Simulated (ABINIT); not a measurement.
# SnS (Pnma): changed settings of a GW run in ABINIT

A base run on SnS (Pnma), then changed inputs.

Main program and level: ABINIT 10.8.3; PBE and many-body steps on it, plane waves.

## 1. Set-up

Symmetry: Pnma, No. 62, orthorhombic system. The conventional cell has a = 11.200 Å, b = 3.987 Å, c = 4.334 Å, α = 90.00°, β = 90.00°, γ = 90.00°. Sn has 3 S at 2.63 to 2.67 Å nearest. Nearest to S lie 3 Sn at 2.63 to 2.67 Å. Farther neighbours and most contacts between anions are not listed.

As a file:

```cif
data_structure
_symmetry_space_group_name_H-M 'P 1'
_symmetry_Int_Tables_number 1
_cell_length_a 11.2000
_cell_length_b 3.9870
_cell_length_c 4.3340
_cell_angle_alpha 90.000
_cell_angle_beta 90.000
_cell_angle_gamma 90.000
_cell_volume 193.53
loop_
_atom_site_label
_atom_site_type_symbol
_atom_site_fract_x
_atom_site_fract_y
_atom_site_fract_z
_atom_site_occupancy
Sn1 Sn 0.11940 0.25000 0.11980 1
Sn2 Sn 0.38060 0.75000 0.61980 1
Sn3 Sn 0.61940 0.25000 0.38020 1
Sn4 Sn 0.88060 0.75000 0.88020 1
S5 S 0.85080 0.25000 0.47930 1
S6 S 0.64920 0.75000 0.97930 1
S7 S 0.35080 0.25000 0.02070 1
S8 S 0.14920 0.75000 0.52070 1
```

The cell and positions come from the Crystallography Open Database and are kept as given unless a step says otherwise.

## 2. Screening, 1×2×2 mesh, 121 bands, screening to 87.1 eV

This step: ABINIT 10.8.3; RPA screening on PBE, plane waves, norm-conserving pseudopotentials.

The RPA dielectric matrix is built and inverted for each q.

The input, run.abi:

```
acell 3*1.0 Angstrom
rprim 
  11.200000000000 0.000000000000 0.000000000000
  0.000000000000 3.987000000000 0.000000000000
  0.000000000000 0.000000000000 4.334000000000
ntypat 2
znucl 50 16
natom 8
typat 1 1 1 1 2 2 2 2
xred 
  0.119400000000 0.250000000000 0.119800000000
  0.380600000000 0.750000000000 0.619800000000
  0.619400000000 0.250000000000 0.380200000000
  0.880600000000 0.750000000000 0.880200000000
  0.850800000000 0.250000000000 0.479300000000
  0.649200000000 0.750000000000 0.979300000000
  0.350800000000 0.250000000000 0.020700000000
  0.149200000000 0.750000000000 0.520700000000
pp_dirpath "pseudos"
pseudos "Sn.upf, S.upf"
ecut 38
ngkpt 1 2 2
nshiftk 1
shiftk 0 0 0
kptopt 1
chksymbreak 0
istwfk *1
occopt 1
irdwfk 1
optdriver 3
nband 121
ecuteps 3.2
inclvkb 2
awtr 1
symchi 1
indata_prefix "in"
outdata_prefix "out"
tmpdata_prefix "tmp"
```

Started as:

```
OMP_NUM_THREADS=1 mpirun -n 8 abinit run.abi > log
```

The log of the run:

```text
.Version 10.8.3 of ABINIT. v10.8.2 released Aug 2026.

 Symmetries : space group Pn m a (# 62); Bravais oP (primitive ortho.)
[... echo of the input left out ...]
== DATASET  1 ==================================================================
-   mpi_nproc: 8, omp_nthreads: 1 (-1 if OMP is not activated)

--- !DatasetInfo
iteration_state: {dtset: 1, }
dimensions: {natom: 8, nkpt: 4, mband: 121, nsppol: 1, nspinor: 1, nspden: 1, mpw: 14641, }
cutoff_energies: {ecut:  38.0, pawecutdg:  -1.0, }
electrons: {nelect:   1.12000000E+02, charge:   0.00000000E+00, occopt:   1.00000000E+00, tsmear:   1.00000000E-02, }

 SCREENING: Calculation of the susceptibility and dielectric matrices

 Based on a program developped by R.W. Godby, V. Olevano, G. Onida, and L. Reining.
 Incorporated in ABINIT by V. Olevano, G.-M. Rignanese, and M. Torrent.
.Using double precision arithmetic ; gwpc =  8

[... cell and pseudopotentials left out ...]
--------------------------------------------------------------------------------

 ==== K-mesh for the wavefunctions ====
 Number of points in the irreducible wedge :     4
[... list of points left out ...]
 Together with  8 symmetry operations and time-reversal symmetry
 yields     4 points in the full Brillouin Zone.

 ==== Q-mesh for the screening function ====
 Number of points in the irreducible wedge :     4
[... list of points left out ...]
 Together with  8 symmetry operations and time-reversal symmetry
 yields     4 points in the full Brillouin Zone.

 setmesh: FFT mesh size selected  =    80x   30x   30
          total number of points  =        72000

 vcoul_init : cutoff-mode = AUXILIARY_FUNCTION
 q-points for optical limit:   1
     1)      0.000010    0.000020    0.000030

- screening: taking advantage of time-reversal symmetry
- Maximum band index for partially occupied states nbvw = 56
- Remaining bands to be divided among processors   nbcw = 65
- Number of bands treated by each node ~8

 Number of electrons calculated from density =  112.0000; Expected =  112.0000
 average of density, n =  0.085757
 r_s =    1.4067
 omega_plasma =   28.2481 [eV]

 calculating chi0 at frequencies [eV] :
  1    0.000000E+00    0.000000E+00
  2    0.000000E+00    2.824813E+01

--------------------------------------------------------------------------------
  q-point number  1        q = ( 0.000000, 0.000000, 0.000000) [r.l.u.]
--------------------------------------------------------------------------------
[... chi0 elements left out ...]
 For q-point:  0.000010 0.000020 0.000030
  dielectric constant =  16.5443
  dielectric constant without local fields =  19.2404

  Average fulfillment of the sum rule on Im[epsilon] for q-point    1 :     30.38  [%]
[... wings left out ...]
  q-point number  2        q = ( 0.000000, 0.500000, 0.000000) [r.l.u.]
--------------------------------------------------------------------------------
[... chi0 elements left out ...]
  Average fulfillment of the sum rule on Im[epsilon] for q-point    2 :     29.68  [%]

 [... 2 further q-points ...]
```

Wall time 62 s (8 MPI ranks of Intel Xeon 6975P-C (Granite Rapids), shared host); peak memory 4.3 GiB; 8.3 min of CPU time.

This step gave:

* ε∞ with local fields, on this mesh, along the program's q direction: 16.54
* the same without local fields: 19.24
* plasma frequency: 28.25 eV
* plane waves in the screening matrix: 361

Local fields lower ε∞ by 14 %. On a Γ-centred mesh this coarse the value itself is usually too large, while a short band sum pulls it down.

## 3. Base

The self-energy is evaluated for the states that the input lists, and the levels follow from it, in one-shot runs by the linearised quasiparticle equation.

This step: G0W0 on PBE, plane waves, norm-conserving pseudopotentials.

run.abi: that of step 2 with these lines changed.

```diff
@@ -29,8 +29,17 @@
 irdwfk 1
-optdriver 3
+optdriver 4
 nband 121
+gwcalctyp 0
+ecutsigx 38
+symsigma 1
+nkptgw 2
+kptgw 
+  0.0000000000 0.0000000000 0.5000000000
+  0.0000000000 0.0000000000 0.0000000000
+bdgw 
+  55 58
+  55 58
 ecuteps 3.2
-inclvkb 2
-awtr 1
-symchi 1
+irdscr 1
+ppmodel 1
 indata_prefix "in"
```

The log of the run:

```text
.Version 10.8.3 of ABINIT. v10.8.2 released Aug 2026.

 Symmetries : space group Pn m a (# 62); Bravais oP (primitive ortho.)
[... echo of the input left out ...]
== DATASET  1 ==================================================================
-   mpi_nproc: 8, omp_nthreads: 1 (-1 if OMP is not activated)

--- !DatasetInfo
iteration_state: {dtset: 1, }
dimensions: {natom: 8, nkpt: 4, mband: 121, nsppol: 1, nspinor: 1, nspden: 1, mpw: 14641, }
cutoff_energies: {ecut:  38.0, pawecutdg:  -1.0, }
electrons: {nelect:   1.12000000E+02, charge:   0.00000000E+00, occopt:   1.00000000E+00, tsmear:   1.00000000E-02, }

 SIGMA: Calculation of the GW corrections

 Based on a program developped by R.W. Godby, V. Olevano, G. Onida, and L. Reining.
 Incorporated in ABINIT by V. Olevano, G.-M. Rignanese, and M. Torrent.
.Using double precision arithmetic ; gwpc =  8

[... cell and pseudopotentials left out ...]
--------------------------------------------------------------------------------

 ==== K-mesh for the wavefunctions ====
 Number of points in the irreducible wedge :     4
[... list of points left out ...]
 Together with  8 symmetry operations and time-reversal symmetry
 yields     4 points in the full Brillouin Zone.

 ==== Q-mesh for screening function ====
 Number of points in the irreducible wedge :     4
[... list of points left out ...]
 Together with  8 symmetry operations and time-reversal symmetry
 yields     4 points in the full Brillouin Zone.

 vcoul_init : cutoff-mode = AUXILIARY_FUNCTION
 q-points for optical limit:   1
     1)      0.000010    0.000020    0.000030
 setmesh: FFT mesh size selected  =   128x   50x   54
          total number of points  =       345600

 Number of electrons calculated from density =  112.0000; Expected =  112.0000
 average of density, n =  0.085757
 r_s =    1.4067
 omega_plasma =   28.2481 [eV]

 === KS Band Gaps ===
  >>>> For spin  1
   Minimum direct gap =   1.4727 [eV], located at k-point      :   0.0000  0.0000  0.0000
   Fundamental gap    =   1.0279 [eV], Top of valence bands at :   0.0000  0.0000  0.5000
                                       Bottom of conduction at :   0.0000  0.0000  0.0000
 SIGMA fundamental parameters:
 PLASMON POLE MODEL  1
 number of plane-waves for SigmaX                14641
 number of plane-waves for SigmaC and W            361
 number of plane-waves for wavefunctions         14641
 number of bands                                   121
 number of independent spin polarizations            1
 number of spinorial components                      1
 number of k-points in IBZ                           4
 number of q-points in IBZ                           4
 number of symmetry operations                       8
 number of k-points in BZ                            4
 number of q-points in BZ                            4
 number of frequencies for dSigma/dE                 9
 frequency step for dSigma/dE [eV]                0.25
 number of omega for Sigma on real axis              0
 max omega for Sigma on real axis  [eV]           0.00
 zcut for avoiding poles [eV]                     0.10

 EPSILON^-1 parameters (SCR file):
 dimension of the eps^-1 matrix on file            361
 dimension of the eps^-1 matrix used               361
 number of plane-waves for wavefunctions         14641
 number of bands                                   121
 number of q-points in IBZ                           4
 number of frequencies                               2
 number of real frequencies                          1
 number of imag frequencies                          1

 matrix elements of self-energy operator (all in [eV])

 Perturbative Calculation

--- !SelfEnergy_ee
iteration_state: {dtset: 1, }
kpoint     : [   0.000,    0.000,    0.500, ]
spin       : 1
KS_gap     :    1.593
QP_gap     :    1.833
Delta_QP_KS:    0.240
data: !SigmaeeData |
     Band     E0 <VxcDFT>   SigX SigC(E0)      Z dSigC/dE  Sig(E)    E-E0       E
       55   6.425 -13.146 -14.484   1.898   0.777  -0.287 -12.711   0.435   6.860
       56   6.425 -13.146 -14.484   1.898   0.777  -0.287 -12.711   0.435   6.860
       57   8.019 -11.368  -7.467  -3.046   0.788  -0.269 -10.694   0.674   8.693
       58   8.019 -11.368  -7.467  -3.046   0.788  -0.269 -10.694   0.674   8.693

--- !SelfEnergy_ee
iteration_state: {dtset: 1, }
kpoint     : [   0.000,    0.000,    0.000, ]
spin       : 1
KS_gap     :    1.473
QP_gap     :    1.843
Delta_QP_KS:    0.371
data: !SigmaeeData |
     Band     E0 <VxcDFT>   SigX SigC(E0)      Z dSigC/dE  Sig(E)    E-E0       E
       55   5.718 -12.867 -15.416   2.783   0.765  -0.307 -12.688   0.179   5.897
       56   5.980 -13.088 -15.347   2.610   0.767  -0.304 -12.819   0.269   6.250
       57   7.453 -10.846  -6.980  -3.062   0.795  -0.257 -10.206   0.640   8.093
       58   9.444 -10.211  -5.899  -3.600   0.790  -0.266  -9.649   0.562  10.007

== END DATASET(S) ==============================================================
================================================================================

 -outvars: echo values of variables after computation  --------
           etotal      0.0000000000E+00
            nband         121
             nkpt           4
          spgroup          62
 [... the other variables as echoed above ...]

 Calculation completed.
```

Elapsed: 9.3 s, on 8 MPI ranks; peak memory 3.1 GiB.

This step gave:

```
G0W0 gap on the points computed              : 1.233 eV
starting gap on the mesh                     : 1.028 eV
k of the valence top                         : 0, 0, 0.5
k of the conduction bottom                   : 0, 0, 0
Z at the valence top                         : 0.777
Z at the conduction bottom                   : 0.795
least direct G0W0 gap on the computed points : 1.833 eV
```

The gap on the mesh goes from 1.03 eV to 1.23 eV, a correction of +0.20 eV.

## 4. Fewer bands in the self-energy

run.abi: that of step 3 with these lines changed.

```diff
@@ -30,3 +30,3 @@
 optdriver 4
-nband 121
+nband 62
 gwcalctyp 0
```

The log of the run:

```text
.Version 10.8.3 of ABINIT. v10.8.2 released Aug 2026.

 Symmetries : space group Pn m a (# 62); Bravais oP (primitive ortho.)
[... echo of the input left out ...]
== DATASET  1 ==================================================================
-   mpi_nproc: 8, omp_nthreads: 1 (-1 if OMP is not activated)

--- !DatasetInfo
iteration_state: {dtset: 1, }
dimensions: {natom: 8, nkpt: 4, mband: 62, nsppol: 1, nspinor: 1, nspden: 1, mpw: 14641, }
cutoff_energies: {ecut:  38.0, pawecutdg:  -1.0, }
electrons: {nelect:   1.12000000E+02, charge:   0.00000000E+00, occopt:   1.00000000E+00, tsmear:   1.00000000E-02, }

 SIGMA: Calculation of the GW corrections

 Based on a program developped by R.W. Godby, V. Olevano, G. Onida, and L. Reining.
 Incorporated in ABINIT by V. Olevano, G.-M. Rignanese, and M. Torrent.
.Using double precision arithmetic ; gwpc =  8

[... cell and pseudopotentials left out ...]
--------------------------------------------------------------------------------

 ==== K-mesh for the wavefunctions ====
 Number of points in the irreducible wedge :     4
[... list of points left out ...]
 Together with  8 symmetry operations and time-reversal symmetry
 yields     4 points in the full Brillouin Zone.

 ==== Q-mesh for screening function ====
 Number of points in the irreducible wedge :     4
[... list of points left out ...]
 Together with  8 symmetry operations and time-reversal symmetry
 yields     4 points in the full Brillouin Zone.

 vcoul_init : cutoff-mode = AUXILIARY_FUNCTION
 q-points for optical limit:   1
     1)      0.000010    0.000020    0.000030
 setmesh: FFT mesh size selected  =   128x   50x   54
          total number of points  =       345600

 Number of electrons calculated from density =  112.0000; Expected =  112.0000
[...]
number of omega for Sigma on real axis              0
 max omega for Sigma on real axis  [eV]           0.00
 zcut for avoiding poles [eV]                     0.10

 EPSILON^-1 parameters (SCR file):
 dimension of the eps^-1 matrix on file            361
 dimension of the eps^-1 matrix used               361
 number of plane-waves for wavefunctions         14641
 number of bands                                   121
 number of q-points in IBZ                           4
 number of frequencies                               2
 number of real frequencies                          1
 number of imag frequencies                          1

 matrix elements of self-energy operator (all in [eV])

 Perturbative Calculation

--- !SelfEnergy_ee
iteration_state: {dtset: 1, }
kpoint     : [   0.000,    0.000,    0.500, ]
spin       : 1
KS_gap     :    1.593
QP_gap     :    1.992
Delta_QP_KS:    0.399
data: !SigmaeeData |
     Band     E0 <VxcDFT>   SigX SigC(E0)      Z dSigC/dE  Sig(E)    E-E0       E
       55   6.425 -13.146 -14.484   3.418   0.810  -0.234 -11.461   1.685   8.110
       56   6.425 -13.146 -14.484   3.418   0.810  -0.234 -11.461   1.685   8.110
       57   8.019 -11.368  -7.467  -1.388   0.829  -0.206  -9.284   2.084  10.102
[...]
--- !SelfEnergy_ee
iteration_state: {dtset: 1, }
kpoint     : [   0.000,    0.000,    0.000, ]
spin       : 1
KS_gap     :    1.473
QP_gap     :    2.151
Delta_QP_KS:    0.678
data: !SigmaeeData |
     Band     E0 <VxcDFT>   SigX SigC(E0)      Z dSigC/dE  Sig(E)    E-E0       E
[...]
57   7.453 -10.846  -6.980  -1.242   0.842  -0.187  -8.635   2.211   9.664
       58   9.444 -10.211  -5.899  -1.951   0.832  -0.202  -8.247   1.964  11.408

== END DATASET(S) ==============================================================
================================================================================

 -outvars: echo values of variables after computation  --------
           etotal      0.0000000000E+00
            nband          62
             nkpt           4
          spgroup          62
 [... the other variables as echoed above ...]

 Calculation completed.
```

Wall time 6.8 s (8 MPI ranks); peak memory 2 GiB; 52 s of CPU time.

This step gave:

```yaml
g0w0_gap_on_the_points_computed: 1.554 eV
starting_gap_on_the_mesh: 1.028 eV
k_of_the_valence_top: 0, 0, 0.5
k_of_the_conduction_bottom: 0, 0, 0
z_at_the_valence_top: 0.81
z_at_the_conduction_bottom: 0.842
least_direct_g0w0_gap_on_the_computed_points: 1.992 eV
```

## 5. Broadening of the poles

run.abi: that of step 4 with these lines changed.

```diff
@@ -30,3 +30,3 @@
 optdriver 4
-nband 62
+nband 121
 gwcalctyp 0
@@ -44,2 +44,3 @@
 ppmodel 1
+zcut 0.5 eV
 indata_prefix "in"
```

The log of the run:

```text
.Version 10.8.3 of ABINIT. v10.8.2 released Aug 2026.

 Symmetries : space group Pn m a (# 62); Bravais oP (primitive ortho.)
[... echo of the input left out ...]
== DATASET  1 ==================================================================
-   mpi_nproc: 8, omp_nthreads: 1 (-1 if OMP is not activated)

--- !DatasetInfo
iteration_state: {dtset: 1, }
dimensions: {natom: 8, nkpt: 4, mband: 121, nsppol: 1, nspinor: 1, nspden: 1, mpw: 14641, }
cutoff_energies: {ecut:  38.0, pawecutdg:  -1.0, }
[...]
Band     E0 <VxcDFT>   SigX SigC(E0)      Z dSigC/dE  Sig(E)    E-E0       E
[...]
57   7.453 -10.846  -6.980  -3.062   0.795  -0.257 -10.206   0.640   8.093
       58   9.444 -10.211  -5.899  -3.599   0.790  -0.266  -9.648   0.563  10.007

== END DATASET(S) ==============================================================
================================================================================

 -outvars: echo values of variables after computation  --------
           etotal      0.0000000000E+00
            nband         121
             nkpt           4
          spgroup          62
 [... the other variables as echoed above ...]

 Calculation completed.
```

It took 7.6 s on 8 MPI ranks; peak memory 2.1 GiB.

This step gave:

```
G0W0 gap on the points computed              : 1.233 eV
starting gap on the mesh                     : 1.028 eV
k of the valence top                         : 0, 0, 0.5
k of the conduction bottom                   : 0, 0, 0
least direct G0W0 gap on the computed points : 1.833 eV
```

Against G0W0 in ABINIT (1×2×2 mesh, 121 bands, screening to 87.1 eV, Godby-Needs plasmon pole), the gap moves by +0.000 eV.

[end of part 1 of 2]

[Paths, hosts, dates, memory and timing lines, banners, echoed tables and standing remarks are left out of the program output.]

[Logs are printed without paths, hosts, clocks, repeated set-up lines and the standing remarks that a program may print on its own settings, such as how far it seeks lower states.]

[Runs of the session that timed out or met a known fault of the program may be left out.]

[Hosts, paths, dates, database ids (printed as entryN), source tags and the programs' standing remarks are cut or masked in the printed files.]

[G0W0 gaps are taken among the corrected bands and points alone; a level outside them can change the order at an edge.]

[Where the unnamed code stands beside ABINIT at settings called matched, ABINIT's density can come from a denser mesh and the files from another edition; pairs whose starting gaps differed by over 0.03 eV were left out, so agreement reads better than it is.]
